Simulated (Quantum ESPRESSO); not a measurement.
# ZrO2 (Cubic zirconia): zone-centre phonons, part 2 of 4

Aim: the zone-centre modes of ZrO2 (Cubic zirconia).

Quantum ESPRESSO 7.5; DFT LDA, scalar-relativistic, plane waves, PseudoDojo norm-conserving pseudopotentials.

So far. Step 2 (A first look): A gap of 3.3 eV opens on this mesh, so the crystal is taken as an insulator; the start stands at -7.0 GPa. Step 4 (Self-consistent run for the response): The cell stands at 0.0030 GPa, close enough for phonons.

The database entry behind the starting cell differs from later determinations by our own check (about 0.5 % short), so it need not match the best structure at ambient conditions.

### Step 5. Linear response at Γ

At q = 0 one unit cell holds all displacements; symmetry groups them into irreducible representations that are solved one by one. The response to a field gives ε∞ and the Born charges, which polar modes need.

Input file ph.in:

```
phonons
&inputph
   prefix = 'x'
   outdir = './tmp'
   fildyn = 'g.dyn'
   tr2_ph = 1.0d-18
   epsil = .true.
/
0.000000000000 0.000000000000 0.000000000000
```

On the command line:

```console
> OMP_NUM_THREADS=1 mpirun -n 4 ph.x -nk 4 -in ph.in > ph.out
```

Log:

```text
[banners, grids, parts of the stress and lines that vanish by symmetry left out]
[banner, memory and clock lines left out]
Program PHONON v.7.5

     ./tmp/x.save/

     IMPORTANT: XC functional enforced from input :
     Exchange-correlation= PW
                           (   1   4   0   0   0   0   0)
     Any further DFT definition will be discarded
     Please, verify this is what you really want

     G-vector sticks info

     Reading collected, re-writing distributed wavefunctions in ./tmp/

     Number and degeneracy of irreps per q-point
       N         xq(1)         xq(2)         xq(3)   N irreps
       1   0.000000000   0.000000000   0.000000000       3
        3   3   3

     Calculation of q =    0.0000000   0.0000000   0.0000000

     phonons

     bravais-lattice index     =            0
     lattice parameter (alat)  =       6.7137  a.u.
     unit-cell volume          =     213.9763 (a.u.)^3
     number of atoms/cell      =            3
     number of atomic types    =            2
     kinetic-energy cut-off    =      92.0000  Ry
     charge density cut-off    =     368.0000  Ry
     convergence threshold     =      1.0E-18
     beta                      =       0.7000
     number of iterations used =            4
     Exchange-correlation= PW
                           (   1   4   0   0   0   0   0)

     celldm(1)=    6.71367  celldm(2)=    0.00000  celldm(3)=    0.00000
     celldm(4)=    0.00000  celldm(5)=    0.00000  celldm(6)=    0.00000

     crystal axes: (cart. coord. in units of alat)
               a(1) = ( -0.7071  0.0000  0.7071 )
               a(2) = (  0.0000  0.7071  0.7071 )
               a(3) = ( -0.7071  0.7071  0.0000 )

     reciprocal axes: (cart. coord. in units 2 pi/alat)
               b(1) = ( -0.7071 -0.7071  0.7071 )
               b(2) = (  0.7071  0.7071  0.7071 )
               b(3) = ( -0.7071  0.7071 -0.7071 )

     Atoms inside the unit cell:

     Cartesian axes

     site n.  atom      mass           positions (alat units)
        1  Zr     91.2240   tau(    1) = (    0.00000    0.00000    0.00000  )
        2  O      15.9990   tau(    2) = (   -1.06066    1.06066    1.06066  )
        3  O      15.9990   tau(    3) = (   -0.35355    0.35355    0.35355  )

     Computing dynamical matrix for
                    q = (   0.0000000   0.0000000   0.0000000 )

     49 Sym.Ops. (with q -> -q+G )

     G cutoff =  420.1541  (  25605 G-vectors)     FFT grid: ( 45, 45, 45)
     number of k points=    29
                       cart. coord. in units 2pi/alat
        k(    1) = (   0.0000000   0.0000000   0.0000000), wk =   0.0039062
        k(    2) = (  -0.0883883   0.0883883  -0.0883883), wk =   0.0312500
        k(    3) = (  -0.1767767   0.1767767  -0.1767767), wk =   0.0312500
        [... further k-points left out ...]

     PseudoPot. # 1 for Zr read from file:
     ./pseudo/Zr.upf
     Pseudo is Norm-conserving + core correction, Zval = 12.0
     Using radial grid of 1584 points,  6 beta functions with:
                l(1) =   0
                l(2) =   0
                l(3) =   1
                l(4) =   1
                l(5) =   2
                l(6) =   2

     PseudoPot. # 2 for O  read from file:
     ./pseudo/O.upf
     Pseudo is Norm-conserving + core correction, Zval =  6.0
     Using radial grid of  926 points,  5 beta functions with:
                l(1) =   0
                l(2) =   0
                l(3) =   1
                l(4) =   1
                l(5) =   2

     Mode symmetry, O_h (m-3m)  point group:

     Electric field:
     Dielectric constant
     Born effective charges as d Force / d E

     Atomic displacements:
     There are    3 irreducible representations

     Representation     1      3 modes -  To be done

     Representation     2      3 modes -  To be done

     Representation     3      3 modes -  To be done

     Alpha used in Ewald sum =   2.8000

     Electric Fields Calculation

      iter #   1   av.it.:   7.6
      thresh= 1.000E-02 alpha_mix =  0.700 |ddv_scf|^2 =  2.471E-08

      iter #   2   av.it.:  14.1
      thresh= 1.572E-05 alpha_mix =  0.700 |ddv_scf|^2 =  1.171E-09

      iter #   3   av.it.:  14.1
      thresh= 3.422E-06 alpha_mix =  0.700 |ddv_scf|^2 =  5.134E-11

      iter #   4   av.it.:  14.2
      thresh= 7.165E-07 alpha_mix =  0.700 |ddv_scf|^2 =  9.749E-13

      iter #   5   av.it.:  14.0
      thresh= 9.874E-08 alpha_mix =  0.700 |ddv_scf|^2 =  2.896E-14

      iter #   6   av.it.:  13.8
      thresh= 1.702E-08 alpha_mix =  0.700 |ddv_scf|^2 =  4.125E-17

      iter #   7   av.it.:  14.2
      thresh= 6.423E-10 alpha_mix =  0.700 |ddv_scf|^2 =  2.087E-18

      iter #   8   av.it.:  14.7
      thresh= 1.445E-10 alpha_mix =  0.700 |ddv_scf|^2 =  7.770E-21

     End of electric fields calculation

          Dielectric constant in cartesian axis

          (       5.770393064      -0.000000000      -0.000000000 )
          (      -0.000000000       5.770393064       0.000000000 )
          (      -0.000000000       0.000000000       5.770393064 )

          Effective charges (d Force / dE) in cartesian axis without acoustic sum rule applied (asr)

           atom    1  Zr    Mean Z*:        5.74221
      Ex  (        5.74221       -0.00000       -0.00000 )
      Ey  (       -0.00000        5.74221        0.00000 )
      Ez  (       -0.00000        0.00000        5.74221 )
           atom    2  O     Mean Z*:       -2.87095
      Ex  (       -2.87095        0.00000        0.00000 )
      Ey  (        0.00000       -2.87095        0.00000 )
      Ez  (        0.00000        0.00000       -2.87095 )
           atom    3  O     Mean Z*:       -2.87095
      Ex  (       -2.87095        0.00000       -0.00000 )
      Ey  (        0.00000       -2.87095       -0.00000 )
      Ez  (       -0.00000       -0.00000       -2.87095 )

          Effective charges Sum: Mean:        0.00031
              0.00031        0.00000       -0.00000
              0.00000        0.00031       -0.00000
             -0.00000        0.00000        0.00031

          Effective charges (d Force / dE) in cartesian axis with asr applied:
           atom    1  Zr    Mean Z*:        5.74211
      E*x (        5.74211       -0.00000       -0.00000 )
      E*y (       -0.00000        5.74211        0.00000 )
      E*z (       -0.00000        0.00000        5.74211 )
           atom    2  O     Mean Z*:       -2.87105
      E*x (       -2.87105        0.00000        0.00000 )
      E*y (        0.00000       -2.87105        0.00000 )
      E*z (        0.00000        0.00000       -2.87105 )
           atom    3  O     Mean Z*:       -2.87105
      E*x (       -2.87105       -0.00000        0.00000 )
      E*y (       -0.00000       -2.87105       -0.00000 )
      E*z (        0.00000       -0.00000       -2.87105 )

     Representation #   1 modes #   1   2   3

     Self-consistent Calculation

      iter #   1   av.it.:   8.2
      thresh= 1.000E-02 alpha_mix =  0.700 |ddv_scf|^2 =  7.664E-07

      iter #   2   av.it.:  14.3
      thresh= 8.754E-05 alpha_mix =  0.700 |ddv_scf|^2 =  2.536E-08

      iter #   3   av.it.:  14.2
      thresh= 1.592E-05 alpha_mix =  0.700 |ddv_scf|^2 =  4.217E-11

      iter #   4   av.it.:  14.4
      thresh= 6.494E-07 alpha_mix =  0.700 |ddv_scf|^2 =  4.133E-13

      iter #   5   av.it.:  14.1
      thresh= 6.429E-08 alpha_mix =  0.700 |ddv_scf|^2 =  3.356E-15

      iter #   6   av.it.:  14.4
      thresh= 5.793E-09 alpha_mix =  0.700 |ddv_scf|^2 =  1.403E-17

[...]
End of self-consistent calculation

     Convergence has been achieved

     Representation #   2 modes #   4   5   6

     Self-consistent Calculation

[...]
End of self-consistent calculation

     Convergence has been achieved

     Representation #   3 modes #   7   8   9

     Self-consistent Calculation

[...]
iter #   2   av.it.:  14.4
      thresh= 9.012E-05 alpha_mix =  0.700 |ddv_scf|^2 =  6.454E-08

      iter #   3   av.it.:  14.3
      thresh= 2.541E-05 alpha_mix =  0.700 |ddv_scf|^2 =  4.537E-10

      iter #   4   av.it.:  13.9
      thresh= 2.130E-06 alpha_mix =  0.700 |ddv_scf|^2 =  1.912E-12

      iter #   5   av.it.:  14.3
      thresh= 1.383E-07 alpha_mix =  0.700 |ddv_scf|^2 =  1.078E-14

      iter #   6   av.it.:  14.5
      thresh= 1.038E-08 alpha_mix =  0.700 |ddv_scf|^2 =  1.216E-16

      iter #   7   av.it.:  14.5
      thresh= 1.103E-09 alpha_mix =  0.700 |ddv_scf|^2 =  2.712E-18

      iter #   8   av.it.:  14.6
      thresh= 1.647E-10 alpha_mix =  0.700 |ddv_scf|^2 =  3.359E-20

     End of self-consistent calculation

     Convergence has been achieved

     Number of q in the star =    1
     List of q in the star:
          1   0.000000000   0.000000000   0.000000000

          Dielectric constant in cartesian axis

          (       5.770393064      -0.000000000      -0.000000000 )
          (      -0.000000000       5.770393064       0.000000000 )
          (      -0.000000000       0.000000000       5.770393064 )

          Effective charges (d Force / dE) in cartesian axis without acoustic sum rule applied (asr)

           atom    1  Zr    Mean Z*:        5.74221
      Ex  (        5.74221       -0.00000       -0.00000 )
      Ey  (       -0.00000        5.74221        0.00000 )
      Ez  (       -0.00000        0.00000        5.74221 )
           atom    2  O     Mean Z*:       -2.87095
      Ex  (       -2.87095        0.00000        0.00000 )
      Ey  (        0.00000       -2.87095        0.00000 )
      Ez  (        0.00000        0.00000       -2.87095 )
           atom    3  O     Mean Z*:       -2.87095
      Ex  (       -2.87095        0.00000       -0.00000 )
      Ey  (        0.00000       -2.87095       -0.00000 )
      Ez  (       -0.00000       -0.00000       -2.87095 )

          Effective charges Sum: Mean:        0.00031
              0.00031        0.00000       -0.00000
              0.00000        0.00031       -0.00000
             -0.00000        0.00000        0.00031

          Effective charges (d Force / dE) in cartesian axis with asr applied:
           atom    1  Zr    Mean Z*:        5.74211
      E*x (        5.74211       -0.00000       -0.00000 )
      E*y (       -0.00000        5.74211        0.00000 )
      E*z (       -0.00000        0.00000        5.74211 )
           atom    2  O     Mean Z*:       -2.87105
      E*x (       -2.87105        0.00000        0.00000 )
      E*y (        0.00000       -2.87105        0.00000 )
      E*z (        0.00000        0.00000       -2.87105 )
           atom    3  O     Mean Z*:       -2.87105
      E*x (       -2.87105       -0.00000        0.00000 )
      E*y (       -0.00000       -2.87105       -0.00000 )
      E*z (        0.00000       -0.00000       -2.87105 )

     Diagonalizing the dynamical matrix

     q = (    0.000000000   0.000000000   0.000000000 )

 **************************************************************************
     freq (    1) =       0.034338 [THz] =       1.145396 [cm-1]
     freq (    2) =       0.034338 [THz] =       1.145396 [cm-1]
     freq (    3) =       0.034338 [THz] =       1.145396 [cm-1]
     freq (    4) =       7.944270 [THz] =     264.992328 [cm-1]
     freq (    5) =       7.944270 [THz] =     264.992328 [cm-1]
     freq (    6) =       7.944270 [THz] =     264.992328 [cm-1]
     freq (    7) =      17.471812 [THz] =     582.796901 [cm-1]
     freq (    8) =      17.471812 [THz] =     582.796901 [cm-1]
     freq (    9) =      17.471812 [THz] =     582.796901 [cm-1]
 **************************************************************************

     Mode symmetry, O_h (m-3m)  point group:

     freq (   1-   3) =          1.1  [cm-1]   --> T_1u G_15  G_4- I
     freq (   4-   6) =        265.0  [cm-1]   --> T_1u G_15  G_4- I
     freq (   7-   9) =        582.8  [cm-1]   --> T_2g G_25' G_5+ R
```

The job ended after 3.4 min (4 MPI ranks of Intel Xeon at 2.60GHz (Ice Lake), shared host; 14 min of CPU time).

This step gave:

```
miss of the charge sum rule                                       : 3.10e-4 e
largest acoustic frequency at the zone centre before the sum rule : 1.15 cm⁻¹
highest optical zone-centre mode (no LO-TO term)                  : 582.8 cm⁻¹
lowest optical zone-centre mode                                   : 265.0 cm⁻¹
mean high-frequency dielectric constant                           : 5.770
largest Born charge in size (third of the trace)                  : 5.742 e
```

Born charge (rows field, columns displacement), before the sum rule (e), principal values of the symmetric part by kind of site:

```csv
atom,atoms with these values,low,middle,high,mean
Zr1,1,5.74,5.74,5.74,5.74
O2,2,-2.87,-2.87,-2.87,-2.87
```

In full for Zr1:

```
5.74 0.00 0.00
0.00 5.74 0.00
0.00 0.00 5.74
```

High-frequency dielectric tensor:

```
5.77 0.00 0.00
0.00 5.77 0.00
0.00 0.00 5.77
```

The acoustic modes at Γ come out as far as 1.1 cm⁻¹ from zero, where they should vanish, a small numerical error; the Born charges miss their sum rule by 3.1e-4 e, which is good.

### Step 6. Modes with the sum rule

A rigid shift of the crystal must cost nothing, but grids and finite bases break this; the acoustic sum rule is imposed before the matrix is diagonalised again. With Born charges the intensities follow, and the static dielectric tensor.

Input file dynmat.in:

```
&input
   fildyn = 'g.dyn'
   asr = 'simple'
   fileig = 'dynmat.eig'
   lperm = .true.
/
```

On the command line:

```console
> dynmat.x -in dynmat.in > dynmat.out
```

Log:

```text
[banner, memory and clock lines left out]
Program DYNMAT v.7.5

     Reading Dynamical Matrix from file g.dyn
     ...Force constants read
     ...epsilon and Z* read
     A direction for q was not specified:TO-LO splitting will be absent

     Polarizability (A^3 units)
     multiply by 0.386081 for Clausius-Mossotti correction
        12.036867   -0.000000   -0.000000
        -0.000000   12.036867    0.000000
        -0.000000    0.000000   12.036867

     IR activities are in (D/A)^2/amu units

# mode   [cm-1]    [THz]      IR
    1     -0.00   -0.0000    0.0000
    2      0.00    0.0000    0.0000
    3      0.00    0.0000    0.0000
    4    264.98    7.9440   32.1120
    5    264.98    7.9440   32.1120
    6    264.98    7.9440   32.1120
    7    582.79   17.4716    0.0000
    8    582.79   17.4716    0.0000
    9    582.79   17.4716    0.0000

Electronic dielectric permittivity tensor (relative, adimensional)
         5.770393   -0.000000   -0.000000
        -0.000000    5.770393    0.000000
        -0.000000    0.000000    5.770393

 ... with zone-center polar mode contributions
        36.532706    0.000000    0.000000
         0.000000   36.532706    0.000000
         0.000000    0.000000   36.532706

[end of the log left out, with the tail of the file of modes that dynmat.x writes under the same name]
```

Run time: 0.61 s. Hardware: 1 thread.

Read from the output:

```yaml
mean_static_dielectric_constant: 36.53
```

Unit eigenvectors of the mass-weighted matrix after the sum rule; no LO-TO term. The modes at Γ (shares of kinetic energy by element, %):

| mode | frequency (cm⁻¹) | symmetry | Zr % | O % |
| --- | --- | --- | --- | --- |
| 1 | 0.0 | acoustic | 74 | 26 |
| 2 | 0.0 | acoustic | 74 | 26 |
| 3 | 0.0 | acoustic | 74 | 26 |
| 4 | 265.0 | T1u | 26 | 74 |
| 5 | 265.0 | T1u | 26 | 74 |
| 6 | 265.0 | T1u | 26 | 74 |
| 7 | 582.8 | T2g | 0 | 100 |
| 8 | 582.8 | T2g | 0 | 100 |
| 9 | 582.8 | T2g | 0 | 100 |

Displacements in mode 6 (265.0 cm⁻¹), the largest set to 1:
```
Zr1 -0.03 -0.02 -0.35
O2   0.07  0.06  1.00
O3   0.07  0.06  1.00
```

Displacements in mode 8 (582.8 cm⁻¹), the largest set to 1:
```
Zr1  0.00  0.00  0.00
O2   0.17  1.00  0.00
O3  -0.17 -1.00  0.00
```

Degenerate modes summed, no LO-TO term. Infrared lines, with heights relative to the strongest:

```csv
position (cm⁻¹),lines merged,label,"IR intensity, relative"
265,3,T1u,100
583,3,T2g,0.0
```

Static dielectric tensor (ions relaxed, fixed cell):

```
36.53  0.00  0.00
 0.00 36.53  0.00
 0.00  0.00 36.53
```

The rule moves no optical mode by more than 0.1 cm⁻¹.

### Step 7. The LO-TO splitting (1 0 0)

A longitudinal polar mode sets up a macroscopic field that stiffens it; the term hangs on the direction from which q goes to zero.

Input file dynmat.in:

```
&input
   fildyn = 'g.dyn'
   asr = 'simple'
   fileig = 'dynmat.eig'
   q(1) = 1.0
   q(2) = 0.0
   q(3) = 0.0
/
```

On the command line:

```console
> dynmat.x -in dynmat.in > dynmat.out
```

Log:

```text
[banner, memory and clock lines left out]
Program DYNMAT v.7.5

     Reading Dynamical Matrix from file g.dyn
     ...Force constants read
     ...epsilon and Z* read

     Polarizability (A^3 units)
     multiply by 0.386081 for Clausius-Mossotti correction
        12.036867   -0.000000   -0.000000
        -0.000000   12.036867    0.000000
        -0.000000    0.000000   12.036867

     IR activities are in (D/A)^2/amu units

# mode   [cm-1]    [THz]      IR
    1     -0.00   -0.0000    0.0000
    2      0.00    0.0000    0.0000
    3      0.00    0.0000    0.0000
    4    264.98    7.9440   32.1120
    5    264.98    7.9440   32.1120
    6    582.79   17.4716    0.0000
    7    582.79   17.4716    0.0000
    8    582.79   17.4716    0.0000
    9    666.74   19.9883   32.1120

[end of the log left out, with the tail of the file of modes that dynmat.x writes under the same name]
```

Elapsed: 0.59 s, on 1 thread.

This step gave:

```yaml
highest_mode_moved_by_the_lo_to_term: 666.7 cm⁻¹
```

Zone-centre frequencies as printed; negative means imaginary. Modes:

| mode | frequency (cm⁻¹) |
| --- | --- |
| 1 | 0 |
| 2 | 0 |
| 3 | 0 |
| 4 | 265 |
| 5 | 265 |
| 6 | 582.8 |
| 7 | 582.8 |
| 8 | 582.8 |
| 9 | 666.7 |

The field moves one mode, from 265 to 667 cm⁻¹; the others stay.

### Step 8. Ground state, volume × 0.94

Bonds stiffen under compression, so frequencies follow the volume; the atoms are not relaxed anew.

Input file scf.in:

```
&control
   calculation = 'scf'
   prefix = 'x'
   outdir = './tmp'
   pseudo_dir = './pseudo'
   tprnfor = .true.
   tstress = .true.
/
&system
   ibrav = 0
   nat = 3
   ntyp = 2
   ecutwfc = 92.0
   occupations = 'fixed'
   nbnd = 14
/
&electrons
   conv_thr = 1.0d-12
   mixing_beta = 0.7
   electron_maxstep = 100
/
ATOMIC_SPECIES
 Zr     91.2240  Zr.upf
 O      15.9990  O.upf
CELL_PARAMETERS angstrom
    -2.460871890    0.000000000    2.460871890
     0.000000000    2.460871890    2.460871890
    -2.460871890    2.460871890    0.000000000
ATOMIC_POSITIONS crystal
 Zr     0.000000000   0.000000000   0.000000000
 O      0.750000000   0.750000000   0.750000000
 O      0.250000000   0.250000000   0.250000000
K_POINTS automatic
 8 8 8 0 0 0
```

On the command line:

```console
> OMP_NUM_THREADS=1 mpirun -n 4 pw.x -nk 4 -in scf.in > scf.out
```

Log:

```text
[banners, grids, parts of the stress and lines that vanish by symmetry left out]
[banner, memory and clock lines left out]
Program PWSCF v.7.5

[...]
kinetic-energy cutoff     =      92.0000  Ry
     charge density cutoff     =     368.0000  Ry
     scf convergence threshold =      1.0E-12
[...]
Exchange-correlation= SLA  PW   NOGX NOGC
                           (   1   4   0   0   0   0   0)
[...]
48 Sym. Ops., with inversion, found
[...]
number of k points=    29
[...]
End of self-consistent calculation
[...]
highest occupied, lowest unoccupied level (ev):    13.5803   17.0962
!    total energy              =    -167.85260032 Ry
[...]
convergence has been achieved in  15 iterations
[...]
atom    1 type  1   force =     0.00000000    0.00000000   -0.00000000
     atom    2 type  2   force =    -0.00000000    0.00000000    0.00000000
     atom    3 type  2   force =     0.00000000   -0.00000000   -0.00000000
     Total force =     0.000000     Total SCF correction =     0.000000
[...]
total   stress  (Ry/bohr**3)                   (kbar)     P=      191.02
[...]
XML data file, charge density, pseudopotentials, collected wavefunctions
```

It took 11 s on 4 MPI ranks.

Numbers from this step:

| Item | Value |
| --- | --- |
| volume per atom | 9.935 Å³ |
| pressure | 19.10 GPa |
| gap on the k-mesh | 3.516 eV |

(Part 2 of 4 ends here.)

[Host names and launcher messages were left out of these logs when they were recorded.]

[Logs are printed without paths, hosts, clocks, repeated set-up lines and the standing remarks that a program may print on its own settings, such as how far it seeks lower states.]

[Hosts, paths, dates, database ids (printed as entryN), source tags and the programs' standing remarks are cut or masked in the printed files.]
